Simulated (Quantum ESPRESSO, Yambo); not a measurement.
# A GW chain in Yambo: CaF2 (Fluorite), part 2 of 3

Wanted: ground state, empty states, screening and self-energy for CaF2 (Fluorite).

Quantum ESPRESSO 7.5 and Yambo 5.3.0; PBE and many-body steps on it, plane waves. Known limits of the many-body steps: not at the basis limit.

So far. Step 2 (Ground state): The gap is indirect, with the least direct gap 0.25 eV higher. Step 3 (Bands along the symmetry lines): The gap is 7.332 eV, as in the run before at this level.

### 4. Empty states on the mesh, 6×6×6 mesh, 181 bands

Level of this step: DFT, PBE, plane waves, norm-conserving pseudopotentials (Quantum ESPRESSO).

The sums over transitions need many empty states on a uniform mesh; this step solves for them.

Contents of pw.in:

```
&control
  calculation = 'nscf'
  prefix = 'x'
  outdir = 'o'
  pseudo_dir = 'pseudo'
/
&system
  ibrav = 0
  nat = 3
  ntyp = 2
  ecutwfc = 72.0
  nbnd = 181
  force_symmorphic = .true.
/
&electrons
  conv_thr = 1e-9
  electron_maxstep = 80
  diago_full_acc = .true.
  diago_thr_init = 5e-6
/
ATOMIC_SPECIES
  Ca 40.078 Ca.upf
  F 18.998 F.upf
CELL_PARAMETERS angstrom
  0.0000000000 2.7310000000 2.7310000000
  2.7310000000 0.0000000000 2.7310000000
  2.7310000000 2.7310000000 -0.0000000000
ATOMIC_POSITIONS crystal
  Ca 0.0000000000 0.0000000000 0.0000000000
  F 0.2500000000 0.2500000000 0.2500000000
  F 0.7500000000 0.7500000000 0.7500000000
K_POINTS automatic
  6 6 6 0 0 0
```

On the command line:

```bash
OMP_NUM_THREADS=1 mpirun -n 4 pw.x -nk 4 -in pw.in > pw.out
```

What it wrote:

```text
[banner, memory and clock lines left out]
Program PWSCF v.7.5 starts

     Atomic positions and unit cell read from directory:
     o/x.save/

     Message from routine setup:
     using ibrav=0 with symmetry is DISCOURAGED, use correct ibrav instead

     G-vector sticks info

     bravais-lattice index     =            0
     lattice parameter (alat)  =       7.2985  a.u.
     unit-cell volume          =     274.9107 (a.u.)^3
     number of atoms/cell      =            3
     number of atomic types    =            2
     number of electrons       =        24.00
     number of Kohn-Sham states=          181
     kinetic-energy cutoff     =      72.0000  Ry
     charge density cutoff     =     288.0000  Ry
     Exchange-correlation= PBE
                           (   1   4   3   4   0   0   0)

     celldm(1)=   7.298533  celldm(2)=   0.000000  celldm(3)=   0.000000
     celldm(4)=   0.000000  celldm(5)=   0.000000  celldm(6)=   0.000000

     crystal axes: (cart. coord. in units of alat)
               a(1) = (   0.000000   0.707107   0.707107 )
               a(2) = (   0.707107   0.000000   0.707107 )
               a(3) = (   0.707107   0.707107  -0.000000 )

     reciprocal axes: (cart. coord. in units 2 pi/alat)
               b(1) = ( -0.707107  0.707107  0.707107 )
               b(2) = (  0.707107 -0.707107  0.707107 )
               b(3) = (  0.707107  0.707107 -0.707107 )
     Pseudo is Norm-conserving + core correction, Zval = 10.0
     Generated using ONCVPSP code by D. R. Hamann
     Using radial grid of 1766 points,  6 beta functions with:
     Pseudo is Norm-conserving + core correction, Zval =  7.0
     Generated using ONCVPSP code by D. R. Hamann
     Using radial grid of  832 points,  5 beta functions with:
     Ca               10.00    40.07800     Ca( 1.00)
     F                 7.00    18.99800     F ( 1.00)

     48 Sym. Ops., with inversion, found

   Cartesian axes

     site n.     atom                  positions (alat units)
         1        Ca     tau(   1) = (   0.0000000   0.0000000   0.0000000  )
         2        F      tau(   2) = (   0.3535534   0.3535534   0.3535534  )
         3        F      tau(   3) = (   1.0606602   1.0606602   1.0606602  )

     number of k points=    16
                       cart. coord. in units 2pi/alat
        k(    1) = (   0.0000000   0.0000000   0.0000000), wk =   0.0092593
        k(    2) = (   0.1178511   0.1178511  -0.1178511), wk =   0.0740741
        k(    3) = (   0.2357023   0.2357023  -0.2357023), wk =   0.0740741
[...]
[... 4 further rows ...]
        k(   15) = (  -0.1178511  -0.3535534   0.5892557), wk =   0.2222222
        k(   16) = (  -0.7071068   0.2357023   0.0000000), wk =   0.1111111

     Dense  grid:    22659 G-vectors     FFT dimensions: (  40,  40,  40)

     The potential is recalculated from file :
     o/x.save/charge-density

     Starting wfcs are   13 randomized atomic wfcs +  168 random wfcs

     Band Structure Calculation

     End of band structure calculation

          k = 0.0000 0.0000 0.0000 (  2741 PWs)   bands (ev):

   -32.6355 -16.4595 -15.6891 -13.5664 -13.5664 -13.5664   1.3055   1.3055
     1.3055   3.1429   3.1429   3.1429  10.7279  12.5857  12.5857  14.6273
    14.6273  14.6273  20.3814  20.3814  20.3814  26.2920  27.0395  27.0395
[...]
[... 11 further rows ...]
[...]
141.6231 148.7420 148.7420 148.7421 150.3029

          k = 0.1179 0.1179-0.1179 (  2806 PWs)   bands (ev):

[...]
[... 11 further rows ...]
[...]
143.7544 147.2814 147.2814 147.7938 147.7959

          k = 0.2357 0.2357-0.2357 (  2824 PWs)   bands (ev):

[...]
73.7421  75.6251  77.3438  77.3438  78.7429  78.7429  78.8901  78.8901
     [... 11 further rows ...]
   142.2927 142.2927 143.8722 144.2510 144.2510 144.6958 145.0186 145.0186
   146.1089 146.1089 146.2576 148.1791 148.8001

          k =-0.3536-0.3536 0.3536 (  2824 PWs)   bands (ev):

     [... further k-points ...]

     highest occupied, lowest unoccupied level (ev):     3.3957   10.7279

     XML data file, pseudopotentials, collected wavefunctions
```

It took 18 s on 4 MPI ranks of Arm Neoverse V2, shared host; peak memory 0.37 GiB.

Numbers from this step:

* gap: 7.332 eV
* k of the valence top: 0, -0.5, -0.5
* k of the conduction bottom: 0, 0, 0
* least direct gap: 7.585 eV
* k points computed: 16
* lowest point of the top converged band, above the valence top: 141.6351 eV

On this mesh the gap is 7.332 eV.

### 5. Conversion and set-up

This step: Yambo 5.3.0; conversion and set-up on PBE, plane waves, norm-conserving pseudopotentials.

The states are converted to the many-body program's format and the q mesh is built.

On the command line:

```bash
(cd o/x.save; p2y > p2y.log; mv SAVE ../..); yambo > setup.log
```

What it wrote:

```text
 Yambo, version 5.3.0

 [02] CORE Variables Setup
 =========================

  [02.01] Unit cells
  ==================

  Cell kind             :  FCC
  Atoms in the cell     :  Ca  F
  number of Ca atoms    :  1
  number of F  atoms    :  2

  List of atomic masses
  Mass of Ca    :  40.07800
  Mass of F     :  18.99800

  List of atomic coordinates    : [cc]
  Ca1       :  0.000000  0.000000  0.000000  order 1
  F1       :  2.580421  2.580421  2.580421  order 2
  F2       :  7.741263  7.741263  7.741263  order 3

  Alat factors          :  5.160842  5.160842  5.160842 [a.u.]
  Direct lattice volume :  274.9107 [a.u.]
  Direct lattice vectors:  A[ 1 ]  A[ 2 ]  A[ 3 ]
   A[ 1 ]:  0.000000  1.000000  1.000000  [iru]
   0.000000  5.160842  5.160842  [cc]
   A[ 2 ]:  1.000000  0.000000  1.000000  [iru]
   5.160842  0.000000  5.160842  [cc]
   A[ 3 ]:  1.000000  1.000000 -0.000000  [iru]
   5.160842  5.160842 -0.000000  [cc]

  Recip. lattice volume :  0.902294 [a.u.]
  Recip. lattice vectors:  B[ 1 ]  B[ 2 ]  B[ 3 ]
   B[ 1 ]: -0.500000  0.500000  0.500000  [iku]
  -0.608736  0.608736  0.608736  [cc]
   B[ 2 ]:  0.500000 -0.500000  0.500000  [iku]
   0.608736 -0.608736  0.608736  [cc]
   B[ 3 ]:  0.500000  0.500000 -0.500000  [iku]
   0.608736  0.608736 -0.608736  [cc]

  [02.02] Symmetries
  ==================

  Inversion symmetry    : yes
  Spatial inversion     : yes
  Inversion index       :  25
  K-space Time-reversal : no
  Magnetic symmetries   : no
  Group table correct   : yes
  Symmetries units      :  [cc]

   [S  1]:   1.0000     -0.23930E-16 -0.23930E-16 -0.23930E-16   1.0000      0.23930E-16  0.23930E-16  0.23930E-16   1.0000
   [S  2]:  -1.0000      0.23930E-16 -0.23930E-16  0.23930E-16  -1.0000      0.23930E-16 -0.23930E-16 -0.23930E-16   1.0000
   [S  3]:  -1.0000     -0.23930E-16  0.23930E-16  0.23930E-16   1.0000     -0.23930E-16 -0.23930E-16  0.23930E-16  -1.0000
[...]
[... 36 further rows ...]
   [S 47]: -0.23930E-16   1.0000      0.23930E-16  0.23930E-16 -0.23930E-16  -1.0000       1.0000      0.23930E-16 -0.23930E-16
   [S 48]: -0.23930E-16  -1.0000     -0.23930E-16  0.23930E-16  0.23930E-16   1.0000       1.0000     -0.23930E-16  0.23930E-16

  [02.03] Reciprocal space
  ========================

  nG shells         :  261
  nG charge         :  22659
  nG WFs            :   3665
  nC WFs            :  2874
  G-vecs. in first 26 shells:  [ Number ]
     1    9   15   27   51   59   65   89  113
    137   169   181   229   259   283   307   331   339
    387   411   459   531   537   561   609   645
  ...
  Shell energy in first 26 shells:  [ mHa ]
    0.00000      555.840      741.120      1482.24      2038.08      2223.36      2964.48      3520.32      3705.60
    4446.72      5002.56      5928.96      6484.80      6670.08      7411.20      7967.04      8152.32      8893.44
[...]
K [15]         [rlu]:  0.166667  0.333333 -0.333333
         WF components:  2828
  K [16]         [rlu]:  0.166667 -0.500000 -0.333333
         WF components:  2830

  [02.05] Energies & Occupations
  ==============================

  [X] === General ===
  [X] Electronic Temperature                        :  0.000000  0.000000 [eV K]
  [X] Bosonic    Temperature                        :  0.000000  0.000000 [eV K]
  [X] Finite Temperature mode                       : no
  [X] El. density                                   :  0.58914E+24 [cm-3]
  [X] Fermi Level                                   :  3.395697 [eV]

  [X] === Gaps and Widths ===
  [X] Conduction Band Min                           :  7.332238 [eV]
  [X] Valence Band Max                              :  0.000000 [eV]
  [X] Filled Bands                                  :  12
  [X] Empty Bands                                   :   13  181
  [X] Direct Gap                                    :  7.584991 [eV]
  [X] Direct Gap localized at k                     :  1
  [X] Indirect Gap                                  :  7.332238 [eV]
  [X] Indirect Gap between kpts                     :  13   1
  [X] Last valence band width                       :  0.829785 [eV]
  [X] 1st conduction band width                     :  2.070350 [eV]

  E @ K [ 1]:  [eV]
  -36.03117 -19.85520 -19.08481 -16.96212 -16.96212 -16.96212  -2.09024  -2.09024
[...]
occ @ K [ 1]
[...]
E @ K [ 2]:  [eV]
[...]
occ @ K [ 2]
[...]
E @ K [ 3]:  [eV]
[...]
occ @ K [ 3]
[...]
E @ K [ 8]:  [eV]
[...]
occ @ K [ 8]
[...]
E @ K [ 9]:  [eV]
[...]
occ @ K [ 9]
[...]
E @ K [10]:  [eV]
[...]
occ @ K [10]
[...]
E @ K [11]:  [eV]
[...]
occ @ K [11]
[...]
E @ K [12]:  [eV]
[...]
occ @ K [12]
[...]
E @ K [13]:  [eV]
[...]
occ @ K [13]
[...]
E @ K [14]:  [eV]
[...]
occ @ K [14]
[...]
E @ K [15]:  [eV]
[...]
occ @ K [15]
[...]
E @ K [16]:  [eV]
[...]
occ @ K [16]
[...]
2.000000  2.000000  2.000000  2.000000  0.000000  0.000000  0.000000  0.000000
   0.000000  0.000000  0.000000  0.000000  0.000000  0.000000  0.000000  0.000000

 [03] Transferred momenta grid and indexing
 ==========================================

 IBZ Q-points                                      :  16
 BZ  Q-points                                      :  216

 K/Q-points units:
 rlu = crystal or reduced units; cc = cartesian coordinates; iku = interal k-units

 Q [ 1]         [rlu]:  0.000000  0.000000  0.000000
 Q [ 2]         [rlu]:  0.65164E-17  0.65164E-17  0.16667
 Q [ 3]         [rlu]:  0.13033E-16  0.13033E-16  0.33333
[...]
Q [ 8]         [rlu]: -0.91463E-17  0.16667     -0.33333
 Q [ 9]         [rlu]: -0.13033E-16  0.16667     -0.16667
 Q [10]         [rlu]:  0.22864E-17  0.33333      0.33333
     [... 4 further rows ...]
 Q [15]         [rlu]:  0.166667  0.333333 -0.333333
 Q [16]         [rlu]:  0.166667 -0.500000 -0.333333

  [03.01] X indexes
  =================

   [03.01.01] Sigma indexes
   ========================

 [06] Game Over & Game summary
```

[end of part 2 of 3]

[Paths, hosts, dates, memory and timing lines, banners, echoed tables and standing remarks are left out of the program output.]

[Logs are printed without paths, hosts, clocks, repeated set-up lines and the standing remarks that a program may print on its own settings, such as how far it seeks lower states.]

[Runs of the session that timed out or met a known fault of the program may be left out.]

[Hosts, paths, dates, database ids (printed as entryN), source tags and the programs' standing remarks are cut or masked in the printed files.]
